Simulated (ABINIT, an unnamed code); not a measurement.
# A GW chain in ABINIT: MgO (P6_3/mmc)

Wanted: ground state, empty states, screening and self-energy for MgO (P6_3/mmc).

Method: LDA and many-body steps on it, plane waves, in ABINIT 10.8.3.

### 1. The structure

The structure is hexagonal, space group P6_3/mmc (No. 194). Conventional cell: a = 3.486 Å, b = 3.486 Å, c = 4.178 Å, α = 90.00°, β = 90.00°, γ = 120.00°. Nearest to Mg lie 5 O at 2.01 to 2.09 Å. Nearest to O lie 5 Mg at 2.01 to 2.09 Å. Farther neighbours and most contacts between anions are not listed.

As a file:

```cif
data_structure
_symmetry_space_group_name_H-M 'P6_3/mmc'
_symmetry_Int_Tables_number 194
_cell_length_a 3.4864
_cell_length_b 3.4864
_cell_length_c 4.1780
_cell_angle_alpha 90.000
_cell_angle_beta 90.000
_cell_angle_gamma 120.000
_cell_volume 43.98
loop_
_atom_site_label
_atom_site_type_symbol
_atom_site_symmetry_multiplicity
_atom_site_Wyckoff_symbol
_atom_site_fract_x
_atom_site_fract_y
_atom_site_fract_z
_atom_site_occupancy
Mg1 Mg 2 c 0.66667 0.33333 0.75000 1
O1 O 2 d 0.66667 0.33333 0.25000 1
```

The cell and positions are those that the Materials Project relaxed with its own functionals (PBE, PBE+U or r2SCAN), kept fixed. This is not the form that MgO usually takes at ambient conditions.

### 2. Ground state

This step: ABINIT 10.8.3; DFT, LDA, plane waves, norm-conserving pseudopotentials.

The ground-state density comes first.

File run.abi:

```
acell 3*1.0 Angstrom
rprim 
  3.486377862706 0.000000000024 0.000000000000
  -1.743188931373 3.019291796283 0.000000000000
  0.000000000000 0.000000000000 4.178041220000
ntypat 2
znucl 12 8
natom 4
typat 1 1 2 2
xred 
  0.666666666667 0.333333333333 0.750000000000
  0.333333333333 0.666666666667 0.250000000000
  0.666666666667 0.333333333333 0.250000000000
  0.333333333333 0.666666666667 0.750000000000
pp_dirpath "pseudos"
pseudos "Mg.upf, O.upf"
ecut 38
ngkpt 6 6 6
nshiftk 1
shiftk 0 0 0
kptopt 1
chksymbreak 0
nband 22
occopt 1
tolvrs 1e-10
nstep 60
prtwf 0
optforces 0
optstress 0
indata_prefix "in"
outdata_prefix "out"
tmpdata_prefix "tmp"
```

Launch:

```bash
$ OMP_NUM_THREADS=1 mpirun -n 4 abinit run.abi > log
```

Numbers of over 12 decimals in the logs are rounded to 6 here.

The log of the run:

```text
.Version 10.8.3 of ABINIT. v10.8.2 released Aug 2026.

 Symmetries : space group P6_3/m m c (#194); Bravais hP (primitive hexag.)
================================================================================
 Values of the parameters that define the memory need of the present run
     intxc =       0    ionmov =       0      iscf =       7    lmnmax =       5
     lnmax =       5     mgfft =      45  mpssoang =       3    mqgrid =    3001
     natom =       4  nloc_mem =       1    nspden =       1   nspinor =       1
    nsppol =       1      nsym =      24    n1xccc =    2501    ntypat =       2
    occopt =       1   xclevel =       1
-    mband =          22        mffmem =           1         mkmem =           7
       mpw =        3336          nfft =       72000          nkpt =          28
================================================================================
  Rough estimation (10% accuracy) of disk space for files :
================================================================================

--------------------------------------------------------------------------------
------------- Echo of variables that govern the present computation ------------
--------------------------------------------------------------------------------
 -outvars: echo values of preprocessed input variables --------
            acell      1.8897261259E+00  1.8897261259E+00  1.8897261259E+00 Bohr

      chksymbreak           0
             ecut      3.80000000E+01 Hartree
-          fftalg         312

              ixc       -1012
              kpt      0.00000000E+00  0.00000000E+00  0.00000000E+00
                       1.66666667E-01  0.00000000E+00  0.00000000E+00
                       3.33333333E-01  0.00000000E+00  0.00000000E+00
                       5.00000000E-01  0.00000000E+00  0.00000000E+00
                       1.66666667E-01  1.66666667E-01  0.00000000E+00
                       3.33333333E-01  1.66666667E-01  0.00000000E+00
                       3.33333333E-01  3.33333333E-01  0.00000000E+00
                       0.00000000E+00  0.00000000E+00  1.66666667E-01
                       1.66666667E-01  0.00000000E+00  1.66666667E-01
   [... 17 further rows ...]
                       3.33333333E-01  1.66666667E-01  5.00000000E-01
                       3.33333333E-01  3.33333333E-01  5.00000000E-01
         kptrlatt        6    0    0      0    6    0      0    0    6
          kptrlen      3.95297960E+01
P           mkmem           7
            natom           4
            nband          22
            ngfft          40      40      45
             nkpt          28
            nstep          60
             nsym          24
           ntypat           2
              occ      2.000000  2.000000  2.000000  2.000000  2.000000  2.000000
                       2.000000  2.000000  2.000000  2.000000  2.000000  2.000000
                       2.000000  2.000000  2.000000  2.000000  0.000000  0.000000
                       0.000000  0.000000  0.000000  0.000000
        optforces           0
        optstress           0
            prtwf           0
            rprim      3.4863778627E+00  2.4000000000E-11  0.0000000000E+00
[...]
spgroup         194

           tolvrs      1.00000000E-10

             xred      6.6666666667E-01  3.3333333333E-01  7.5000000000E-01
[...]
znucl       12.00000    8.00000

================================================================================

 chkinp: Checking input parameters for consistency.

================================================================================
== DATASET  1 ==================================================================
-   mpi_nproc: 4, omp_nthreads: 1 (-1 if OMP is not activated)

--- !DatasetInfo
iteration_state: {dtset: 1, }
dimensions: {natom: 4, nkpt: 28, mband: 22, nsppol: 1, nspinor: 1, nspden: 1, mpw: 3336, }
cutoff_energies: {ecut:  38.0, pawecutdg:  -1.0, }
electrons: {nelect:   3.20000000E+01, charge:   0.00000000E+00, occopt:   1.00000000E+00, tsmear:   1.00000000E-02, }

 Real(R)+Recip(G) space primitive vectors, cartesian coordinates (Bohr,Bohr^-1):
 R(1)=  6.5882993  0.0000000  0.0000000  G(1)=  0.1517842  0.0876327  0.0000000
 R(2)= -3.2941497  5.7056346  0.0000000  G(2)=  0.0000000  0.1752653  0.0000000
 R(3)=  0.0000000  0.0000000  7.8953536  G(3)=  0.0000000  0.0000000  0.1266568
 Unit cell volume ucvol=  2.9678973E+02 bohr^3
 Angles (23,13,12)=  9.00000000E+01  9.00000000E+01  1.20000000E+02 degrees

 getcut: wavevector=  0.0000  0.0000  0.0000  ngfft=  40  40  45
         ecut(hartree)=     38.000   => boxcut(ratio)=   2.00828

--- Pseudopotential description ------------------------------------------------
- Mg Generated using ONCVPSP code by D. R. Hamann
- 12.00000  10.00000  180309                  znucl, zion, pspdat
12 -1012 1 -1 1510                            pspcod,pspxc,lmax,lloc,mmax
     nproj     2     2     0
  pspatm : epsatm=    9.23542517
         --- l  ekb(1:nproj) -->
[...]
pspatm: atomic psp has been read  and splines computed

- O Generated using ONCVPSP code by D. R. Hamann
-  8.00000   6.00000  201201                  znucl, zion, pspdat
12 -1012 2 -1 926                             pspcod,pspxc,lmax,lloc,mmax
     nproj     2     2     1
  pspatm : epsatm=    6.27558587
         --- l  ekb(1:nproj) -->
[...]
2   -1.033686
 pspatm: atomic psp has been read  and splines computed

   9.92704707E+02                                ecore*ucvol(ha*bohr**3)
--------------------------------------------------------------------------------

_setup2: Arith. and geom. avg. npw (full set) are    3321.384    3321.368

================================================================================

--- !BeginCycle
iteration_state: {dtset: 1, }
solver: {iscf: 7, nstep: 60, nline: 4, wfoptalg: 0, }
tolerances: {tolvrs: 1.00E-10, }

     iter   Etot(hartree)      deltaE(h)  residm     vres2
 ETOT  1  -151.49857675018    -1.515E+02 1.060E-01 9.478E+02
 ETOT  2  -151.50180768647    -3.231E-03 5.146E-02 9.898E+02
 ETOT  3  -151.81747876743    -3.157E-01 7.998E-03 1.834E+01
 ETOT  4  -151.82233283943    -4.854E-03 1.937E-03 6.119E-01
 ETOT  5  -151.82248406095    -1.512E-04 2.316E-03 4.100E-02
 ETOT  6  -151.82249328534    -9.224E-06 6.542E-04 8.436E-04
 ETOT  7  -151.82249351366    -2.283E-07 3.566E-04 1.675E-05
 ETOT  8  -151.82249351790    -4.243E-09 2.126E-04 2.890E-08
 ETOT  9  -151.82249351793    -2.103E-11 7.849E-05 1.991E-10
 ETOT 10  -151.82249351792     3.865E-12 1.423E-04 1.047E-12

 At SCF step   10       vres2   =  1.05E-12 < tolvrs=  1.00E-10 =>converged.

--- !ResultsGS
iteration_state: {dtset: 1, }
comment   : Summary of ground state results
lattice_vectors:
- [  6.5882993,   0.0000000,   0.0000000, ]
- [ -3.2941497,   5.7056346,   0.0000000, ]
- [  0.0000000,   0.0000000,   7.8953536, ]
lattice_lengths: [   6.58830,    6.58830,    7.89535, ]
lattice_angles: [ 90.000,  90.000, 120.000, ] # degrees, (23, 13, 12)
lattice_volume:   2.9678973E+02
convergence: {deltae:  3.865E-12, res2:  1.047E-12, residm:  1.423E-04, diffor:  0.000E+00, }
etotal    :  -1.51822494E+02
entropy   :   0.00000000E+00
fermie    :   1.07305311E-01
cartesian_stress_tensor: null
pressure_GPa: null
xred      :
- [  6.6667E-01,   3.3333E-01,   7.5000E-01, Mg]
- [  3.3333E-01,   6.6667E-01,   2.5000E-01, Mg]
- [  6.6667E-01,   3.3333E-01,   2.5000E-01,  O]
- [  3.3333E-01,   6.6667E-01,   7.5000E-01,  O]
cartesian_forces: null
force_length_stats: {min: null, max: null, mean: null, }

 Integrated electronic density in atomic spheres:
 ------------------------------------------------
 Atom  Sphere_radius  Integrated_density
[...]
4        2.00000          6.27526816
================================================================================

 ----iterations are completed or convergence reached----

 Mean square residual over all n,k,spin=   40.189E-08; max=  14.226E-05
 reduced coordinates (array xred) for    4 atoms
       0.666666666667      0.333333333333      0.750000000000
       0.333333333333      0.666666666667      0.250000000000
       0.666666666667      0.333333333333      0.250000000000
       0.333333333333      0.666666666667      0.750000000000
 rms dE/dt=  0.0000E+00; max dE/dt=  0.0000E+00; dE/dt below (all hartree)
    1       0.000000000000      0.000000000000      0.000000000000
    2       0.000000000000      0.000000000000      0.000000000000
    3       0.000000000000      0.000000000000      0.000000000000
    4       0.000000000000      0.000000000000      0.000000000000

 cartesian coordinates (angstrom) at end:
    1      1.743189     1.006431     3.133531
    2     -1.333e-11     2.012861     1.044510
    3      1.743189     1.006431     1.044510
    4     -1.333e-11     2.012861     3.133531
 length scales=  1.889726125908  1.889726125908  1.889726125908 bohr
              =  1.000000000000  1.000000000000  1.000000000000 angstroms
 prteigrs : about to open file out_EIG
 Fermi (or HOMO) energy (hartree) =   0.10731   Average Vxc (hartree)=  -0.40101
 Eigenvalues (hartree) for nkpt=  28  k points:
 kpt#   1, nband= 22, wtk=  0.00463, kpt=  0.0000  0.0000  0.0000 (reduced coord)
  -2.51969   -2.51919   -1.32457   -1.32385   -1.32385   -1.32282   -1.32282   -1.32170
  -0.50254   -0.44847   -0.02726    0.04350    0.04350    0.07801    0.07801    0.10731
   0.23102    0.44784    0.55092    0.55979    0.55979    0.67389
 prteigrs : prtvol=0 or 1, do not print more k-points.

--- !EnergyTerms
iteration_state     : {dtset: 1, }
comment             : Components of total free energy in Hartree
kinetic             :  9.02558112140117E+01
hartree             :  4.82316956968541E+01
xc                  : -2.38486793522921E+01
Ewald energy        : -8.55100303193723E+01
psp_core            :  3.34480817719619E+00
local_psp           : -1.42448212667400E+02
non_local_psp       : -4.18478862669189E+01
total_energy        : -1.51822493517921E+02
total_energy_eV     : -4.13130051194410E+03
band_energy         : -2.74012727464360E+01

== END DATASET(S) ==============================================================
================================================================================

 -outvars: echo values of variables after computation  --------
           etotal     -1.5182249352E+02
            nband          22
             nkpt          28
          spgroup         194
 [... the other variables as echoed above ...]

 Calculation completed.
```

Wall time 16 s (4 MPI ranks of Intel Xeon Platinum 8488C (Sapphire Rapids), shared host); peak memory 0.35 GiB; 63 s of CPU time.

Numbers from this step:

```
total energy               : -4131.3005 eV
gap                        : 3.366 eV
k of the valence top       : 0, 0, 0
k of the conduction bottom : 0, 0, 0
least direct gap           : 3.366 eV
```

The gap is direct, at Γ.

(Part 1 of 3 ends here.)

[Paths, hosts, dates, memory and timing lines, banners, echoed tables and standing remarks are left out of the program output.]

[Logs are printed without paths, hosts, clocks, repeated set-up lines and the standing remarks that a program may print on its own settings, such as how far it seeks lower states.]

[Runs of the session that timed out or met a known fault of the program may be left out.]

[Hosts, paths, dates, database ids (printed as entryN), source tags and the programs' standing remarks are cut or masked in the printed files.]

[G0W0 gaps are taken among the corrected bands and points alone; a level outside them can change the order at an edge.]

[Where the unnamed code stands beside ABINIT at settings called matched, ABINIT's density can come from a denser mesh and the files from another edition; pairs whose starting gaps differed by over 0.03 eV were left out, so agreement reads better than it is.]
